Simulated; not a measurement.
# Sb (R-3m, 2 atoms in the cell): zone-centre modes under pressure, part 2 of 3

Aim: how do the optical modes of Sb (R-3m, 2 atoms in the cell) move with volume?

DFT PBEsol, scalar-relativistic, plane waves, PAW; PAW set soft_1.

So far: Set-up; Bringing the structure to rest.

## 3. Tight relaxation

Phonons need small forces and stress, so the relaxation is finished with tight tolerances on 12×12×12 k points.

input.yaml reads:

```yaml
crystal:
  lattice:
    - [2.1611505782, 1.2477408681, 3.6869481492]
    - [-2.1611505782, 1.2477408681, 3.6869481492]
    - [0.0, -2.4954817362, 3.6869481492]
  atoms:
    - { symbol: Sb, position: [0.2356897749, 0.2356897749, 0.2356897749] }
    - { symbol: Sb, position: [0.7643102251, 0.7643102251, 0.7643102251] }
kpoints:
  mp_grid: { grid: [12, 12, 12] }
hamiltonian:
  xc: pbesol
  pseudopotentials: { kind: paw, paw: { folder: soft_1 }, xc_functional: pbe }
scf:
  occupations: { method: methfessel_paxton, width: 0.2 }
output:
  forces: true
  stress: true
  eigenvalues: true
  write_density: true
  write_potential: true
  elf: true
  volumetric_format: npy
relax:
  adjacent_minimum: "off"
  f_tol: 0.001
  max_steps: 60
  cell: { stress_tol: 0.01 }
```

Command:

```sh
$ dft run input.yaml --threads 4 --pin off --max-ram 10240MiB --backend cpu --events-out ev --progress --plain --runs-dir out
```

Numbers of over 12 decimals in the logs are rounded to 6 here.

The program printed:

```text
[...]
Crystal: 2 atoms, lattice volume = 59.652 Å³
Basis set: ecut = 420 eV, 1183 PW (Γ), exchange–correlation on 60×60×60 points (8 copies of the dense FFT grid, shifted against one another)
Bands: 19, of which v1, the nominal top of the filled ones, is band 15 counted from 1 (14 counted from 0)
Symmetry: 12 space group operations
[...]
k-points: 189 of 1728
[...]
k-point 188: bands = [... 11 lower, 1.1623, 9.0414, 9.0414, 9.8172, 10.2726, 10.2726, 11.2311, 17.5563]
--- Relaxed structure (3 steps of the walk, 3 accepted, 1 SCFs on fresh bases) ---
[...]
cell:  # Å, volume = 59.6803 Å³
    - [2.161516, 1.247952, 3.687427]
    - [-2.161516, 1.247952, 3.687427]
    - [0, -2.495903, 3.687427]
  atoms:
    - { symbol: Sb, position: [0.235620, 0.235620, 0.235620] }
    - { symbol: Sb, position: [0.764380, 0.764380, 0.764380] }
[key lines of the parts left out:]
SCF converged after 8 iterations
Free energy (F): -12816.326307 eV
Fermi energy:    10.278186 eV
P = ⅓ Tr σ = -0.0010 GPa (-0.010 kbar)
```

Run time: 8.8 s. Hardware: 4 threads of Intel Xeon at 2.60GHz (Ice Lake), shared host; peak memory 0.57 GiB.

Little changed from the start: no atom moved by 0.005 Å and no cell edge by 0.1 %.

Numbers from this step:

```
pressure        : -9.88e-4 GPa
volume per atom : 29.84 Å³
```

Electrostatic potential energy in the ac plane of the conventional cell at fractional y = 0.333, with atoms of Sb within 0.2 Å of it. With pseudopotentials it is smooth inside the atoms' cores, unlike the true potential.

Values in eV, 24 rows by 14 columns, each cell a mean:
```
 11  11  10  10  11  12  12  11  10   9  10  11  12  12
 10   8   7   8   9  11  12  13  13  13  13  13  12  12
  9   7   6   7   9  11  12  13  14  14  14  13  13  11
 10   8   7   8   9  11  12  13  14  14  14  13  13  11
  9   8   7   8   9  11  12  13  14  14  14  13  13  11
  9   7   6   7   9  11  12  13  13  14  13  13  12  11
 10   9   8   9  10  11  12  12  12  12  12  12  12  12
 12  11  11  11  12  12  11   9   7   5   6   9  11  12
 12  13  13  13  12  10   5  -7 -18 -22 -19  -9   3   9
 11  13  13  13  11   7  -6 -25 -30 -30 -30 -26 -11   6
 11  12  13  12  11   7  -8 -27 -30 -31 -30 -28 -13   5
 11  11  11  11  11   9   1 -15 -25 -28 -26 -18  -2   8
 10   9   8   8  10  10   9   6   0  -2   0   5   9  10
  9   7   6   7   9  11  12  11  11  11  11  11  12  11
 10   9   8   9  10  11  13  13  13  13  13  13  13  12
 12  11  10  11  11  12  13  14  14  14  14  14  13  13
 11  10  10  10  11  12  13  13  14  14  14  13  13  12
 10   8   7   8   9  11  12  13  13  13  13  13  12  11
  9   7   6   7   9  11  11  10   9   8   9  10  11  11
 10   9   9   9  10  10   7   0  -9 -13 -10  -2   6   9
 11  11  12  12  11   8  -3 -22 -29 -30 -30 -24  -7   6
 11  12  13  13  11   6  -9 -28 -30 -31 -31 -29 -14   4
 11  13  13  13  12   8  -2 -20 -28 -30 -29 -22  -6   7
 12  12  12  12  12  11   8   1  -7 -11  -9  -1   7  10
```
Columns run along a (4.3 Å; values clipped at the 3rd and 97th percentile), rows up along c (11.1 Å), edges of the conventional cell, whose origin can differ from the input's. Atoms in or near the plane, at fractional coordinates: Sb at (0.67, 0.57), Sb at (0.67, 0.10).

ELF in the ac plane of the conventional cell at fractional y = 0.333, with atoms of Sb within 0.2 Å of it. It is the smooth field of the valence electrons, not physical close to the nuclei.

Ten even steps from '0' (0.03) to '9' (0.62), each cell a mean:
```
46665446787643
67776422222224
78887531000025
89998631000025
79998631000025
77887521000124
57776433444334
44554457888764
32123677655776
52114764101367
63235763000367
75557875323568
76667776655677
66666654444456
56665421111124
45654210000012
46665310000013
66666532222234
76667665555566
76667876555678
75446764212467
53125763000267
41113675322577
32223578777875
```
Columns run along a (4.3 Å), rows up along c (11.1 Å), edges of the conventional cell, whose origin can differ from the input's. Atoms in or near the plane, at fractional coordinates: Sb at (0.67, 0.57), Sb at (0.67, 0.10).

Valence density in the ac plane of the conventional cell at fractional y = 0.333, with atoms of Sb within 0.2 Å of it. It is the smooth field of the valence electrons, not physical close to the nuclei.

Ten steps, logarithmic in the rise over the least value, from '_' (0 e/Å³) to '@' (13 e/Å³), each cell a mean:
```
............................
....::......______________..
..::::::....______________..
..::::::....______________..
..::::::....______________..
..::::::....______________..
............______________..
................::::::......
..________..::--++++++--::..
..______....--**%%@@%%**--::
..______..::--**%%@@@@##==::
..........::::==**##**==--::
..............::::::::::....
....::......................
............________________
..........__________________
..........__________________
............______________..
....::......................
............::::--==----::..
..........::--++##%%%%**--::
..______..::--**@@@@@@##==::
..______....::++##%%##++--::
__________....::--==----::..
```
Columns run along a (4.3 Å), rows up along c (11.1 Å), edges of the conventional cell, whose origin can differ from the input's. Atoms in or near the plane, at fractional coordinates: Sb at (0.67, 0.57), Sb at (0.67, 0.10).

The largest force component left is 0.34 meV/Å and the pressure is -0.001 GPa, within the tolerances set. The cell now holds 29.84 Å³/atom.

## 4. Zone-centre response at rest

Phonons follow from the second derivative of the energy, found here by linear response.

The modes at rest are the reference of the series.

input.yaml, the sections that differ from step 3:

```yaml
crystal:
  lattice:
    - [2.1615156149, 1.2479516221, 3.687426987]
    - [-2.1615156149, 1.2479516221, 3.687426987]
    - [0.0, -2.4959032443, 3.687426987]
  atoms:
    - { symbol: Sb, position: [0.2356195216, 0.2356195216, 0.2356195216] }
    - { symbol: Sb, position: [0.7643804784, 0.7643804784, 0.7643804784] }
output:
  eigenvalues: true
phonons:
  method: dfpt
# kpoints, hamiltonian, scf: as in step 3
# relax: removed
```

The program printed:

```text
[...]
Crystal: 2 atoms, lattice volume = 59.680 Å³
Basis set: ecut = 420 eV, 1183 PW (Γ), exchange–correlation on 60×60×60 points (8 copies of the dense FFT grid, shifted against one another)
Bands: 19, of which v1, the nominal top of the filled ones, is band 15 counted from 1 (14 counted from 0)
Symmetry: 12 space group operations
k-points: 476 of 1728 (irreducible under 2 space group operations, time reversal used)
[...]
SCF iter   1: F=—  HF=-12816.338006 eV  |F-HF|=—  |Δ(HF+E_count)|=         —  Δρ=1.46e-2  dr2=9.69e-2  ethr=3.10e-3  ⟨swp⟩=5.9  Hψ=46928  notcnv=0
[...]
SCF iter  11: F=-12816.326307 eV  HF=-12816.326307 eV  |F-HF|=1.82e-12  |Δ(HF+E_count)|=  3.64e-12  S|Δr|=    0.00e0  Δρ=4.04e-8  dr2=1.95e-12  ethr=1.00e-12  ⟨swp⟩=5.3  Hψ=39932  notcnv=0
SCF 1 converged in 11 iterations: F = -12816.326307 eV  dr2 = 1.95e-12
[...]
DFPT response loops at Γ: preconditioner auto → Kerker (q_TF=auto, 2.433 Å⁻¹) (partly filled bands, converged f_vac=0.000); β = 1.00, the filter's whole step (`scf.mixing.beta` (0.50) is not read by the response loops under this deck's `scf.mixing.preconditioner`; to damp them name `kerker` or `kerker_dos`, under which they read `scf.mixing.beta`, and type it under 1.00, their step now; both keys bind the ground state too); Broyden in place of MSR1
SCF converged after 11 iterations
[...]
Free energy (F): -12816.326307 eV
[...]
Internal energy: -12816.328765 eV  (E = F + TS)
E sigma→0 (E₀):  -12816.326922 eV
Entropy (-TS):   0.002458 eV (1.229 meV/atom)
Fermi energy:    10.278186 eV
[...]
--- Band table (eV; the first three rows and the last of 476) ---
  k-point 0: bands = [... 11 lower, 5.5555, 8.3436, 8.4912, 8.4912, 12.6121, 13.1115, 13.1115, 15.3037]
  k-point 1: bands = [... 11 lower, 5.1836, 8.3664, 8.4814, 8.6658, 12.5260, 12.8852, 12.8899, 14.9893]
  k-point 2: bands = [... 11 lower, 4.3267, 8.3850, 8.4624, 9.0161, 12.1655, 12.3393, 12.3498, 14.8323]
  k-point 475: bands = [... 11 lower, 1.1623, 9.0414, 9.0414, 9.8172, 10.2726, 10.2726, 11.2311, 17.5563]
--- Phonons (Γ-DFPT): 2 representative perturbations + reference, on 476 of 1728 k-points (Σ response iterations 6) ---
  k mesh reduced under 2 symmetry operations, with k and −k counted as one. Each operation leaves every solved perturbation unchanged. A smaller set is not used because it would not reduce the number of displacements times k-points to solve
  ASR residual: 2.714e-5 → 0.000e0 eV/Å²; symmetrization residual: 1.470e-5 eV/Å²
  ASR residual per site (eV/Å²): 2.71e-5 2.71e-5
  Γ frequencies (cm⁻¹): 0.00 0.00 0.00 92.72 92.72 141.87
  non-analytic LO–TO correction: not included (Born effective charges unavailable; polar crystals: no LO–TO splitting at Γ)
```

Wall time 27 s (4 threads); peak memory 1.7 GiB.

This step gave:

| Quantity | Value |
| --- | --- |
| sum-rule residual before enforcement | 2.71e-5 eV/Å² |
| point group | -3m |
| highest optical mode at the zone centre (no LO-TO term) | 141.9 cm⁻¹ |
| lowest optical zone-centre mode | 92.72 cm⁻¹ |

Patterns of degenerate modes are one choice out of their space. Modes at Γ:

| mode | frequency (cm⁻¹) | symmetry |
| --- | --- | --- |
| 1 | 0.0 | acoustic |
| 2 | 0.0 | acoustic |
| 3 | 0.0 | acoustic |
| 4 | 92.7 | Eg |
| 5 | 92.7 | Eg |
| 6 | 141.9 | A1g |

Displacements in mode 5 (92.7 cm⁻¹), the largest set to 1:
```
Sb1  1.00  0.00  0.00
Sb2 -1.00  0.00  0.00
```

Displacements in mode 6 (141.9 cm⁻¹), the largest set to 1:
```
Sb1  0.00  0.00  1.00
Sb2  0.00  0.00 -1.00
```

Before it was imposed, the acoustic sum rule was missed by 2.7e-5 eV/Å². Small misses are needed for a sound result but don't prove that mesh and cutoff are converged. The lowest optical mode is real, 92.7 cm⁻¹.

## 5. A member of the series: 1.06 times the volume at rest

The cell is set to 1.06 times the volume at rest, and shape and atoms relax at that volume.

input.yaml, the sections that differ from step 4:

```yaml
crystal:
  lattice:
    - [2.1912279831, 1.2651060659, 3.8033905113]
    - [-2.1912279831, 1.2651060659, 3.8033905113]
    - [0.0, -2.5302121318, 3.8033905114]
  atoms:
    - { symbol: Sb, position: [0.2335931027, 0.2335931027, 0.2335931027] }
    - { symbol: Sb, position: [0.7664068973, 0.7664068973, 0.7664068973] }
output:
  forces: true
  stress: true
  eigenvalues: true
relax:
  adjacent_minimum: "off"
  f_tol: 0.001
  max_steps: 60
  cell: { stress_tol: 0.01, fix: [volume] }
# kpoints, hamiltonian, scf: as in step 4
# phonons: removed
```

The program printed:

```text
[...]
Crystal: 2 atoms, lattice volume = 63.261 Å³
Basis set: ecut = 420 eV, 1267 PW (Γ), exchange–correlation on 64×64×64 points (8 copies of the dense FFT grid, shifted against one another)
Bands: 19, of which v1, the nominal top of the filled ones, is band 15 counted from 1 (14 counted from 0)
Symmetry: 12 space group operations
[...]
k-points: 189 of 1728
[...]
k-point 188: bands = [... 11 lower, 0.7005, 8.1962, 8.1962, 8.8676, 9.6829, 9.6829, 10.5124, 16.2554]
--- Relaxed structure (5 steps of the walk, 4 accepted, 1 SCFs on fresh bases) ---
[...]
cell:  # Å, volume = 63.2611 Å³
    - [2.184210, 1.261054, 3.827872]
    - [-2.184210, 1.261054, 3.827872]
    - [0, -2.522108, 3.827872]
  atoms:
    - { symbol: Sb, position: [0.232601, 0.232601, 0.232601] }
    - { symbol: Sb, position: [0.767399, 0.767399, 0.767399] }
[key lines of the parts left out:]
SCF converged after 5 iterations
Free energy (F): -12816.301419 eV
Fermi energy:    9.392894 eV
P = ⅓ Tr σ = -2.0780 GPa (-20.780 kbar)
```

The job ended after 15 s (4 threads; peak memory 0.56 GiB; 57 s of CPU time).

Step by step:

| step | energy less that of the first step (eV) | largest force component (eV/Å) | pressure (GPa) | volume (Å³) |
| --- | --- | --- | --- | --- |
| 1 | 0.0000 | 0.0864 | -2.42 | 63.26 |
| 2 | -0.0008 | 0.0474 | -2.05 | 63.26 |
| 3 | -0.0012 | 0.0016 | -2.11 | 63.26 |
| 4 | -0.0012 | 0.0157 | -2.00 | 63.26 |
| 5 | -0.0013 | 0.0001 | -2.08 | 63.26 |
| 6* | -0.0013 | 0.0001 | -2.08 | 63.26 |

Relaxation steps marked * repeat the geometry before them on a plane-wave basis chosen anew for their cell, so energy and pressure can jump there. Relaxation step 4 was tried and not accepted.

The run keeps the 12 symmetry operations that it works with, so distortions that break them were not tested.

| conventional cell, symmetrised | before | after | change |
| --- | --- | --- | --- |
| a (Å) | 4.382 | 4.368 | -0.3 % |
| b (Å) | 4.382 | 4.368 | -0.3 % |
| c (Å) | 11.410 | 11.484 | +0.6 % |
| volume (Å³/atom) | 31.63 | 31.63 | -0.0 % |

The atoms that moved most (Å, as changes of fractional coordinates times the final cell):

| atom | dx | dy | dz | length |
| --- | --- | --- | --- | --- |
| Sb1 | 0.000 | 0.000 | -0.011 | 0.011 |
| Sb2 | 0.000 | 0.000 | 0.011 | 0.011 |

The relaxed structure:

```xyz
2
Lattice="2.1842 1.2611 3.8279 -2.1842 1.2611 3.8279 0.0000 -2.5221 3.8279" Properties=species:S:1:pos:R:3 pbc="T T T"
Sb    0.0000    0.0000    2.6711
Sb    0.0000    0.0000    8.8125
```

Numbers from this step:

* pressure: -2.078 GPa
* volume per atom: 31.63 Å³

The largest force component left is 0.12 meV/Å, at a pressure of -2.08 GPa.

## 6. Zone-centre modes of the member: 1.06 times the volume at rest

The zone-centre modes follow for 1.06 times the volume at rest.

input.yaml, the sections that differ from step 5:

```yaml
crystal:
  lattice:
    - [2.1842097596, 1.2610540927, 3.8278716118]
    - [-2.1842097596, 1.2610540927, 3.8278716118]
    - [0.0, -2.5221081853, 3.8278716119]
  atoms:
    - { symbol: Sb, position: [0.2326006214, 0.2326006214, 0.2326006214] }
    - { symbol: Sb, position: [0.7673993786, 0.7673993786, 0.7673993786] }
output:
  eigenvalues: true
phonons:
  method: dfpt
# kpoints, hamiltonian, scf: as in step 5
# relax: removed
```

The program printed:

```text
[...]
Crystal: 2 atoms, lattice volume = 63.261 Å³
Basis set: ecut = 420 eV, 1243 PW (Γ), exchange–correlation on 64×64×64 points (8 copies of the dense FFT grid, shifted against one another)
Bands: 19, of which v1, the nominal top of the filled ones, is band 15 counted from 1 (14 counted from 0)
Symmetry: 12 space group operations
k-points: 476 of 1728 (irreducible under 2 space group operations, time reversal used)
[...]
SCF iter   1: F=—  HF=-12816.315225 eV  |F-HF|=—  |Δ(HF+E_count)|=         —  Δρ=1.46e-2  dr2=1.05e-1  ethr=3.10e-3  ⟨swp⟩=5.9  Hψ=46854  notcnv=0
[...]
SCF iter  11: F=-12816.301419 eV  HF=-12816.301419 eV  |F-HF|=3.64e-12  |Δ(HF+E_count)|=  7.28e-12  S|Δr|=    0.00e0  Δρ=4.43e-8  dr2=2.03e-12  ethr=1.00e-12  ⟨swp⟩=6.0  Hψ=36379  notcnv=0
SCF 1 converged in 11 iterations: F = -12816.301419 eV  dr2 = 2.03e-12
[...]
SCF converged after 11 iterations
[...]
Free energy (F): -12816.301419 eV
[...]
Internal energy: -12816.303163 eV  (E = F + TS)
E sigma→0 (E₀):  -12816.301855 eV
Entropy (-TS):   0.001744 eV (0.872 meV/atom)
Fermi energy:    9.392894 eV
[...]
--- Band table (eV; the first three rows and the last of 476) ---
  k-point 0: bands = [... 11 lower, 4.3874, 7.5140, 7.7531, 7.7531, 11.4240, 12.0514, 12.0514, 14.6532]
  k-point 1: bands = [... 11 lower, 4.0957, 7.5433, 7.7323, 7.8355, 11.4079, 11.8399, 11.8891, 14.2739]
  k-point 2: bands = [... 11 lower, 3.3761, 7.5423, 7.6820, 8.0732, 11.1585, 11.3832, 11.4624, 14.0382]
  k-point 475: bands = [... 11 lower, 0.7005, 8.1962, 8.1962, 8.8676, 9.6829, 9.6829, 10.5124, 16.2554]
[...]
ASR residual: 1.623e-5 → 0.000e0 eV/Å²; symmetrization residual: 2.144e-5 eV/Å²
  ASR residual per site (eV/Å²): 1.62e-5 1.62e-5
  Γ frequencies (cm⁻¹): 0.00 0.00 0.00 106.49 106.49 147.85
[...]
```

Elapsed: 28 s, on 4 threads; peak memory 1.8 GiB.

This step gave:

```yaml
sum_rule_residual_before_enforcement: 1.62e-5 eV/Å²
highest_optical_mode_at_the_zone_centre_no_lo_to_term: 147.8 cm⁻¹
lowest_optical_zone_centre_mode: 106.5 cm⁻¹
```

Patterns of degenerate modes are one choice out of their space. Modes at Γ:

| mode | frequency (cm⁻¹) | symmetry |
| --- | --- | --- |
| 1 | 0.0 | acoustic |
| 2 | 0.0 | acoustic |
| 3 | 0.0 | acoustic |
| 4 | 106.5 | Eg |
| 5 | 106.5 | Eg |
| 6 | 147.8 | A1g |

The lowest optical mode is real, 106 cm⁻¹, and the highest lies at 147.8 cm⁻¹.

Between step 4 and this run (volume ratio 1.06) the value for the highest optical mode at the zone centre (no LO-TO term) moves from 142 cm⁻¹ to 148 cm⁻¹ (+4 %).

## 7. Relaxation of a member: 0.9 times the volume at rest

The cell is set to 0.9 times the volume at rest, and shape and atoms relax at that volume.

input.yaml, the sections that differ from step 6:

```yaml
crystal:
  lattice:
    - [2.1048564729, 1.2152394512, 3.4997556169]
    - [-2.1048564729, 1.2152394512, 3.4997556169]
    - [0.0, -2.4304789024, 3.4997556169]
  atoms:
    - { symbol: Sb, position: [0.2400089523, 0.2400089523, 0.2400089523] }
    - { symbol: Sb, position: [0.7599910477, 0.7599910477, 0.7599910477] }
output:
  forces: true
  stress: true
  eigenvalues: true
relax:
  adjacent_minimum: "off"
  f_tol: 0.001
  max_steps: 60
  cell: { stress_tol: 0.01, fix: [volume] }
# kpoints, hamiltonian, scf: as in step 6
# phonons: removed
```

The program printed:

```text
[...]
Crystal: 2 atoms, lattice volume = 53.712 Å³
Basis set: ecut = 420 eV, 1043 PW (Γ), exchange–correlation on 60×60×60 points (8 copies of the dense FFT grid, shifted against one another)
Bands: 19, of which v1, the nominal top of the filled ones, is band 15 counted from 1 (14 counted from 0)
Symmetry: 12 space group operations
[...]
k-points: 189 of 1728
[...]
k-point 188: bands = [... 11 lower, 2.0273, 10.7429, 10.7429, 11.4926, 11.4926, 11.7833, 12.6683, 20.1469]
--- Relaxed structure (4 steps of the walk, 4 accepted, 1 SCFs on fresh bases) ---
[...]
cell:  # Å, volume = 53.7122 Å³
    - [2.107781, 1.216928, 3.490052]
    - [-2.107781, 1.216928, 3.490052]
    - [0, -2.433856, 3.490052]
  atoms:
    - { symbol: Sb, position: [0.241297, 0.241297, 0.241297] }
    - { symbol: Sb, position: [0.758703, 0.758703, 0.758703] }
[key lines of the parts left out:]
SCF converged after 6 iterations
Free energy (F): -12816.226276 eV
Fermi energy:    11.843636 eV
P = ⅓ Tr σ = 6.0194 GPa (60.194 kbar)
```

Run time: 10 s. Hardware: 4 threads; peak memory 0.54 GiB.

Relaxation path:

| step | energy less that of the first step (eV) | largest force component (eV/Å) | pressure (GPa) | volume (Å³) |
| --- | --- | --- | --- | --- |
| 1 | 0.0000 | 0.0877 | 6.34 | 53.71 |
| 2 | -0.0011 | 0.0079 | 6.00 | 53.71 |
| 3 | -0.0012 | 0.0016 | 6.02 | 53.71 |
| 4 | -0.0012 | 0.0002 | 6.02 | 53.71 |
| 5* | -0.0012 | 0.0002 | 6.02 | 53.71 |

Relaxation steps marked * repeat the geometry before them on a plane-wave basis chosen anew for their cell, so energy and pressure can jump there.

The run keeps the 12 symmetry operations that it works with, so distortions that break them were not tested.

| conventional cell, symmetrised | before | after | change |
| --- | --- | --- | --- |
| a (Å) | 4.210 | 4.216 | +0.1 % |
| b (Å) | 4.210 | 4.216 | +0.1 % |
| c (Å) | 10.499 | 10.470 | -0.3 % |
| volume (Å³/atom) | 26.86 | 26.86 | +0.0 % |

The atoms that moved most (Å, as changes of fractional coordinates times the final cell):

| atom | dx | dy | dz | length |
| --- | --- | --- | --- | --- |
| Sb1 | 0.000 | 0.000 | 0.013 | 0.013 |
| Sb2 | 0.000 | 0.000 | -0.013 | 0.013 |

Final coordinates:

```xyz
2
Lattice="2.1078 1.2169 3.4901 -2.1078 1.2169 3.4901 0.0000 -2.4339 3.4901" Properties=species:S:1:pos:R:3 pbc="T T T"
Sb    0.0000    0.0000    2.5264
Sb    0.0000    0.0000    7.9437
```

Numbers from this step:

| Item | Value |
| --- | --- |
| pressure | 6.019 GPa |
| volume per atom | 26.86 Å³ |

The largest force component left is 0.25 meV/Å, at a pressure of 6.02 GPa.

[end of part 2 of 3]

[Logs are printed without paths, hosts, clocks, repeated set-up lines and the standing remarks that a program may print on its own settings, such as how far it seeks lower states.]

[Hosts, paths, dates, database ids (printed as entryN), source tags and the programs' standing remarks are cut or masked in the printed files.]
